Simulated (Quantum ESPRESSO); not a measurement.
# Carriers in BN, part 3 of 5

How do electrons and holes move in BN? Find the band edges, their curvature and the transport coefficients against doping.

Quantum ESPRESSO 7.5; DFT LDA, scalar-relativistic, plane waves, GBRV ultrasoft pseudopotentials.

So far, gap on the ground-state mesh (eV): step 2 (a first look on a coarse mesh) 3.62; step 3 (relaxing the structure) 3.33. The relaxed cell has a, b, c = 2.493, 6.516, 4.311 Å (conventional setting).

## (4) Ground state

The self-consistent density of the unstrained cell, on which its band runs build.

File scf.in:

```
&control
   calculation = 'scf'
   prefix = 'x'
   outdir = './tmp'
   pseudo_dir = './pseudo'
   tprnfor = .true.
   tstress = .true.
/
&system
   ibrav = 0
   nat = 2
   ntyp = 2
   ecutwfc = 45.0
   ecutrho = 270.0
   occupations = 'fixed'
   nbnd = 6
/
&electrons
   conv_thr = 1.0d-12
   mixing_beta = 0.7
   electron_maxstep = 100
/
ATOMIC_SPECIES
 B      10.8100  B.upf
 N      14.0070  N.upf
CELL_PARAMETERS angstrom
     0.000000000    3.257937798    2.155669083
     1.246631953    0.000000000    2.155669083
     1.246631953    3.257937798    0.000000000
ATOMIC_POSITIONS crystal
 B      0.000133308   0.000133308   0.999866692
 N      0.666566692   0.666566692   0.333433308
K_POINTS automatic
 10 10 10 0 0 0
```

Started as:

```bash
$ OMP_NUM_THREADS=1 mpirun -n 4 pw.x -nk 4 -in scf.in > scf.out
```

The log of the run:

```text
[banner, memory and clock lines left out]
Program PWSCF v.7.5

     Message from routine setup:
     using ibrav=0 with symmetry is DISCOURAGED, use correct ibrav instead

     G-vector sticks info

     bravais-lattice index     =            0
     lattice parameter (alat)  =       7.3823  a.u.
     unit-cell volume          =     118.1652 (a.u.)^3
     number of atoms/cell      =            2
     number of atomic types    =            2
     number of electrons       =         8.00
     number of Kohn-Sham states=            6
     kinetic-energy cutoff     =      45.0000  Ry
     charge density cutoff     =     270.0000  Ry
     scf convergence threshold =      1.0E-12
     mixing beta               =       0.7000
     number of iterations used =            8  plain     mixing
     Exchange-correlation= SLA  PZ   NOGX NOGC
                           (   1   1   0   0   0   0   0)

     celldm(1)=   7.382294  celldm(2)=   0.000000  celldm(3)=   0.000000
     celldm(4)=   0.000000  celldm(5)=   0.000000  celldm(6)=   0.000000

     crystal axes: (cart. coord. in units of alat)
               a(1) = (   0.000000   0.833970   0.551810 )
               a(2) = (   0.319114   0.000000   0.551810 )
               a(3) = (   0.319114   0.833970   0.000000 )

     reciprocal axes: (cart. coord. in units 2 pi/alat)
               b(1) = ( -1.566838  0.599542  0.906109 )
               b(2) = (  1.566838 -0.599542  0.906109 )
               b(3) = (  1.566838  0.599542 -0.906109 )

     PseudoPot. # 1 for B  read from file:
     ./pseudo/B.upf
     Pseudo is Ultrasoft + core correction, Zval =  3.0
     Using radial grid of  781 points,  4 beta functions with:
                l(1) =   0
                l(2) =   0
                l(3) =   1
                l(4) =   1
     Q(r) pseudized with  8 coefficients,  rinner =    1.100   1.100   1.100

     PseudoPot. # 2 for N  read from file:
     ./pseudo/N.upf
     Pseudo is Ultrasoft + core correction, Zval =  5.0
     Using radial grid of  729 points,  4 beta functions with:
                l(1) =   0
                l(2) =   0
                l(3) =   1
                l(4) =   1
     Q(r) pseudized with  8 coefficients,  rinner =    0.900   0.900   0.900

     atomic species   valence    mass     pseudopotential
     B                 3.00    10.81000     B ( 1.00)
     N                 5.00    14.00700     N ( 1.00)

      4 Sym. Ops. (no inversion) found

   Cartesian axes

     site n.     atom                  positions (alat units)
         1        B      tau(   1) = (   0.3191140   0.8339698   0.0001471  )
         2        N      tau(   2) = (   0.3191140   0.8339698   0.7356364  )

     number of k points=   171

     Number of k-points >= 100: set verbosity='high' to print them.

     Dense  grid:     8877 G-vectors     FFT dimensions: (  40,  25,  36)

     Smooth grid:     4793 G-vectors     FFT dimensions: (  32,  24,  30)

     Initial potential from superposition of free atoms

     starting charge       7.9998, renormalised to       8.0000
     Starting wfcs are    8 randomized atomic wfcs

     per-process dynamical memory:    13.7 Mb

     Self-consistent Calculation

     iteration #  1     ecut=    45.00 Ry     beta= 0.70
     Davidson diagonalization with overlap
     ethr =  1.00E-02,  avg # of iterations =  2.7

     total energy              =     -26.59677559 Ry
     estimated scf accuracy    <       0.39994563 Ry

     iteration #  2     ecut=    45.00 Ry     beta= 0.70
     Davidson diagonalization with overlap
     ethr =  5.00E-03,  avg # of iterations =  2.0

     total energy              =     -26.69885258 Ry
     estimated scf accuracy    <       0.18761666 Ry

     iteration #  3     ecut=    45.00 Ry     beta= 0.70
     Davidson diagonalization with overlap
     ethr =  2.35E-03,  avg # of iterations =  1.8

     total energy              =     -26.73294287 Ry
     estimated scf accuracy    <       0.00136964 Ry

     iteration #  4     ecut=    45.00 Ry     beta= 0.70
     Davidson diagonalization with overlap
     ethr =  1.71E-05,  avg # of iterations =  5.3

     total energy              =     -26.73375020 Ry
     estimated scf accuracy    <       0.00051343 Ry

     iteration #  5     ecut=    45.00 Ry     beta= 0.70
     Davidson diagonalization with overlap
     ethr =  6.42E-06,  avg # of iterations =  2.3

     total energy              =     -26.73386385 Ry
     estimated scf accuracy    <       0.00002376 Ry

     iteration #  6     ecut=    45.00 Ry     beta= 0.70
     Davidson diagonalization with overlap
     ethr =  2.97E-07,  avg # of iterations =  1.9

     total energy              =     -26.73386564 Ry
     estimated scf accuracy    <       0.00000138 Ry

     iteration #  7     ecut=    45.00 Ry     beta= 0.70
     Davidson diagonalization with overlap
     ethr =  1.73E-08,  avg # of iterations =  2.1

     total energy              =     -26.73386606 Ry
     estimated scf accuracy    <          4.1E-09 Ry

     iteration #  8     ecut=    45.00 Ry     beta= 0.70
     Davidson diagonalization with overlap
     ethr =  5.10E-11,  avg # of iterations =  4.1

     total energy              =     -26.73386607 Ry
     estimated scf accuracy    <          1.5E-09 Ry

     iteration #  9     ecut=    45.00 Ry     beta= 0.70
     Davidson diagonalization with overlap
     ethr =  1.93E-11,  avg # of iterations =  1.7

     total energy              =     -26.73386607 Ry
     estimated scf accuracy    <          1.1E-10 Ry

     iteration # 10     ecut=    45.00 Ry     beta= 0.70
     Davidson diagonalization with overlap
     ethr =  1.32E-12,  avg # of iterations =  2.2

     total energy              =     -26.73386607 Ry
     estimated scf accuracy    <          9.1E-12 Ry

     iteration # 11     ecut=    45.00 Ry     beta= 0.70
     Davidson diagonalization with overlap
     ethr =  1.13E-13,  avg # of iterations =  1.3

     total energy              =     -26.73386607 Ry
     estimated scf accuracy    <          3.2E-12 Ry

     iteration # 12     ecut=    45.00 Ry     beta= 0.70
     Davidson diagonalization with overlap
     ethr =  1.00E-13,  avg # of iterations =  2.0

     total energy              =     -26.73386607 Ry
     estimated scf accuracy    <          1.1E-12 Ry

     iteration # 13     ecut=    45.00 Ry     beta= 0.70
     Davidson diagonalization with overlap
     ethr =  1.00E-13,  avg # of iterations =  1.0

     End of self-consistent calculation

     Number of k-points >= 100: set verbosity='high' to print the bands.

     highest occupied, lowest unoccupied level (ev):     4.9312    8.2569

!    total energy              =     -26.73386607 Ry
     estimated scf accuracy    <          3.3E-14 Ry

     The total energy is the sum of the following terms:
     one-electron contribution =      -7.46366733 Ry
     hartree contribution      =       7.91307927 Ry
     xc contribution           =      -8.42214902 Ry
     ewald contribution        =     -18.76112898 Ry

     convergence has been achieved in  13 iterations

     Forces acting on atoms (cartesian axes, Ry/au):

     atom    1 type  1   force =    -0.00000000   -0.00000000    0.00000111
     atom    2 type  2   force =     0.00000000    0.00000000   -0.00000111

     Total force =     0.000002     Total SCF correction =     0.000000

     Computing stress (Cartesian axis) and pressure

          total   stress  (Ry/bohr**3)                   (kbar)     P=        0.78
   0.00000436  -0.00000000  -0.00000000            0.64       -0.00       -0.00
   0.00000000   0.00000700  -0.00000000            0.00        1.03       -0.00
  -0.00000000   0.00000000   0.00000452           -0.00        0.00        0.66

     XML data file, charge density, pseudopotentials, collected wavefunctions
```

Wall time 5.2 s (4 MPI ranks of Intel Xeon Platinum 8488C (Sapphire Rapids), shared host); peak memory 0.08 GiB.

This step gave:

```
pressure : 0.07767 GPa
```

At this level the gap is 3.33 eV on the k-mesh of the self-consistent run, which can miss the band edges.

## (5) Bands over the whole zone

Transport needs the bands over the whole zone. They are solved at fixed density on 12×12×12 points, with empty bands.

File nscf.in:

```
&control
  verbosity = 'high'
   calculation = 'nscf'
   prefix = 'x'
   outdir = './tmp'
   pseudo_dir = './pseudo'
/
&system
  nbnd = 12
   ibrav = 0
   nat = 2
   ntyp = 2
   ecutwfc = 45.0
   ecutrho = 270.0
   occupations = 'fixed'
/
&electrons
  diago_full_acc = .true.
  diago_thr_init = 1.0d-9
   conv_thr = 1.0d-12
   mixing_beta = 0.7
   electron_maxstep = 100
/
ATOMIC_SPECIES
 B      10.8100  B.upf
 N      14.0070  N.upf
CELL_PARAMETERS angstrom
     0.000000000    3.257937798    2.155669083
     1.246631953    0.000000000    2.155669083
     1.246631953    3.257937798    0.000000000
ATOMIC_POSITIONS crystal
 B      0.000133308   0.000133308   0.999866692
 N      0.666566692   0.666566692   0.333433308
K_POINTS automatic
 12 12 12 0 0 0
```

Started as:

```bash
$ OMP_NUM_THREADS=1 mpirun -n 4 pw.x -nk 4 -in nscf.in > nscf.out
```

The log of the run:

```text
[banner, memory and clock lines left out]
Program PWSCF v.7.5

     Atomic positions and unit cell read from directory:
     ./tmp/x.save/

     Message from routine setup:
     using ibrav=0 with symmetry is DISCOURAGED, use correct ibrav instead

     G-vector sticks info

     bravais-lattice index     =            0
     lattice parameter (alat)  =       7.3823  a.u.
     unit-cell volume          =     118.1652 (a.u.)^3
     number of atoms/cell      =            2
     number of atomic types    =            2
     number of electrons       =         8.00
     number of Kohn-Sham states=           12
     kinetic-energy cutoff     =      45.0000  Ry
     charge density cutoff     =     270.0000  Ry
     Exchange-correlation= SLA  PZ   NOGX NOGC
                           (   1   1   0   0   0   0   0)

     celldm(1)=   7.382294  celldm(2)=   0.000000  celldm(3)=   0.000000
     celldm(4)=   0.000000  celldm(5)=   0.000000  celldm(6)=   0.000000

     crystal axes: (cart. coord. in units of alat)
               a(1) = (   0.000000   0.833970   0.551810 )
               a(2) = (   0.319114   0.000000   0.551810 )
               a(3) = (   0.319114   0.833970   0.000000 )

     reciprocal axes: (cart. coord. in units 2 pi/alat)
               b(1) = ( -1.566838  0.599542  0.906109 )
               b(2) = (  1.566838 -0.599542  0.906109 )
               b(3) = (  1.566838  0.599542 -0.906109 )

     PseudoPot. # 1 for B  read from file:
     ./pseudo/B.upf
     Pseudo is Ultrasoft + core correction, Zval =  3.0
     Using radial grid of  781 points,  4 beta functions with:
                l(1) =   0
                l(2) =   0
                l(3) =   1
                l(4) =   1
     Q(r) pseudized with  8 coefficients,  rinner =    1.100   1.100   1.100

     PseudoPot. # 2 for N  read from file:
     ./pseudo/N.upf
     Pseudo is Ultrasoft + core correction, Zval =  5.0
     Using radial grid of  729 points,  4 beta functions with:
                l(1) =   0
                l(2) =   0
                l(3) =   1
                l(4) =   1
     Q(r) pseudized with  8 coefficients,  rinner =    0.900   0.900   0.900

     atomic species   valence    mass     pseudopotential
     B                 3.00    10.81000     B ( 1.00)
     N                 5.00    14.00700     N ( 1.00)

      4 Sym. Ops. (no inversion) found

   Cartesian axes

     site n.     atom                  positions (alat units)
         1        B      tau(   1) = (   0.3191140   0.8339698   0.0001471  )
         2        N      tau(   2) = (   0.3191140   0.8339698   0.7356364  )

   Crystallographic axes

     site n.     atom                  positions (cryst. coord.)
         1        B      tau(   1) = (  0.0001333  0.0001333  0.9998667  )
         2        N      tau(   2) = (  0.6665667  0.6665667  0.3334333  )

     number of k points=   280
                       cart. coord. in units 2pi/alat
        k(    1) = (   0.0000000   0.0000000   0.0000000), wk =   0.0011574
        k(    2) = (   0.1305699   0.0499618  -0.0755091), wk =   0.0092593
        k(    3) = (   0.2611397   0.0999237  -0.1510181), wk =   0.0092593
        k(    4) = (   0.3917096   0.1498855  -0.2265272), wk =   0.0092593
        k(    5) = (   0.5222795   0.1998474  -0.3020363), wk =   0.0092593
        k(    6) = (   0.6528493   0.2498092  -0.3775454), wk =   0.0092593
        [...]

                       cryst. coord.
        k(    1) = (   0.0000000   0.0000000   0.0000000), wk =   0.0011574
        k(    2) = (   0.0000000   0.0000000   0.0833333), wk =   0.0092593
        k(    3) = (   0.0000000   0.0000000   0.1666667), wk =   0.0092593
        k(    4) = (  -0.0000000  -0.0000000   0.2500000), wk =   0.0092593
        k(    5) = (   0.0000000   0.0000000   0.3333333), wk =   0.0092593
        k(    6) = (  -0.0000000  -0.0000000   0.4166667), wk =   0.0092593
        [...]

     Dense  grid:     8877 G-vectors     FFT dimensions: (  40,  25,  36)

     Smooth grid:     4793 G-vectors     FFT dimensions: (  32,  24,  30)

     Dynamical RAM for                 wfc:       0.11 MB

     Dynamical RAM for     wfc (w. buffer):       0.11 MB

     Dynamical RAM for           str. fact:       0.27 MB

     Dynamical RAM for           local pot:       0.00 MB

     Dynamical RAM for          nlocal pot:       0.15 MB

     Dynamical RAM for                qrad:       0.75 MB

     Dynamical RAM for          rho,v,vnew:       1.23 MB

     Dynamical RAM for           G-vectors:       0.54 MB

     Dynamical RAM for          h,s,v(r/c):       0.03 MB

     Dynamical RAM for          <psi|beta>:       0.00 MB

     Dynamical RAM for                 psi:       0.22 MB

     Dynamical RAM for                hpsi:       0.22 MB

     Dynamical RAM for                spsi:       0.22 MB

     Dynamical RAM for      wfcinit/wfcrot:       0.22 MB

     Dynamical RAM for           addusdens:       1.59 MB

     The potential is recalculated from file :
     ./tmp/x.save/charge-density

     Starting wfcs are    8 randomized atomic wfcs +    4 random wfcs

     Band Structure Calculation
     Davidson diagonalization with overlap

     Computing kpt #:     1  of    70 on this pool

     Computing kpt #:     2  of    70 on this pool

     Computing kpt #:     3  of    70 on this pool

     Computing kpt #:     4  of    70 on this pool

     Computing kpt #:     5  of    70 on this pool

     Computing kpt #:     6  of    70 on this pool

     Computing kpt #:     7  of    70 on this pool

     Computing kpt #:     8  of    70 on this pool

     Computing kpt #:     9  of    70 on this pool

     Computing kpt #:    10  of    70 on this pool

     Computing kpt #:    11  of    70 on this pool

     Computing kpt #:    12  of    70 on this pool

     Computing kpt #:    13  of    70 on this pool

     Computing kpt #:    14  of    70 on this pool

     Computing kpt #:    15  of    70 on this pool

     Computing kpt #:    16  of    70 on this pool

[...]
Computing kpt #:    63  of    70 on this pool

     Computing kpt #:    64  of    70 on this pool

     Computing kpt #:    65  of    70 on this pool

     Computing kpt #:    66  of    70 on this pool

     Computing kpt #:    67  of    70 on this pool

     Computing kpt #:    68  of    70 on this pool

     Computing kpt #:    69  of    70 on this pool

     Computing kpt #:    70  of    70 on this pool

     ethr =  1.00E-09,  avg # of iterations = 24.5

     End of band structure calculation

          k = 0.0000 0.0000 0.0000 (   573 PWs)   bands (ev):

   -12.9545   0.6506   3.4509   3.4546   9.8039  16.3584  16.4795  17.9668
    19.9137  30.4683  32.8320  33.0360

          k = 0.1306 0.0500-0.0755 (   587 PWs)   bands (ev):

   -12.8110   0.7653   2.8983   3.1882  10.1358  16.3681  16.9929  17.4531
    20.3612  30.2627  30.8641  32.7080

          k = 0.2611 0.0999-0.1510 (   591 PWs)   bands (ev):

   -12.3889   1.0958   1.5203   2.5476  11.0034  16.0739  16.2442  18.6169
    21.4416  27.3305  31.2171  32.0353

          k = 0.3917 0.1499-0.2265 (   599 PWs)   bands (ev):

   -11.7173  -0.2922   1.7187   1.8078  12.0553  14.3843  16.1629  20.9057
    22.6843  25.1631  29.9524  32.7858

     [... levels at further points cut ...]
          k = 0.0000 0.0000-0.9061 (   596 PWs)   bands (ev):

    -9.6996  -4.3111   0.6163   4.5626  10.9268  14.3537  16.9746  18.8457
    24.5156  26.2613  26.8499  29.3806

     highest occupied, lowest unoccupied level (ev):     4.9152    8.2569

     XML data file, pseudopotentials, collected wavefunctions
```

It took 6 s on 4 MPI ranks; peak memory 0.08 GiB; 23 s of CPU time.

This step gave:

| Item | Value |
| --- | --- |
| gap on the band mesh | 3.342 eV |

(Continued in part 4 of 5.)

[Launcher and loader lines and one remark on files are left out of these logs.]

[Logs are printed without paths, hosts, clocks, repeated set-up lines and the standing remarks that a program may print on its own settings, such as how far it seeks lower states.]

[Hosts, paths, dates, database ids (printed as entryN), source tags and the programs' standing remarks are cut or masked in the printed files.]
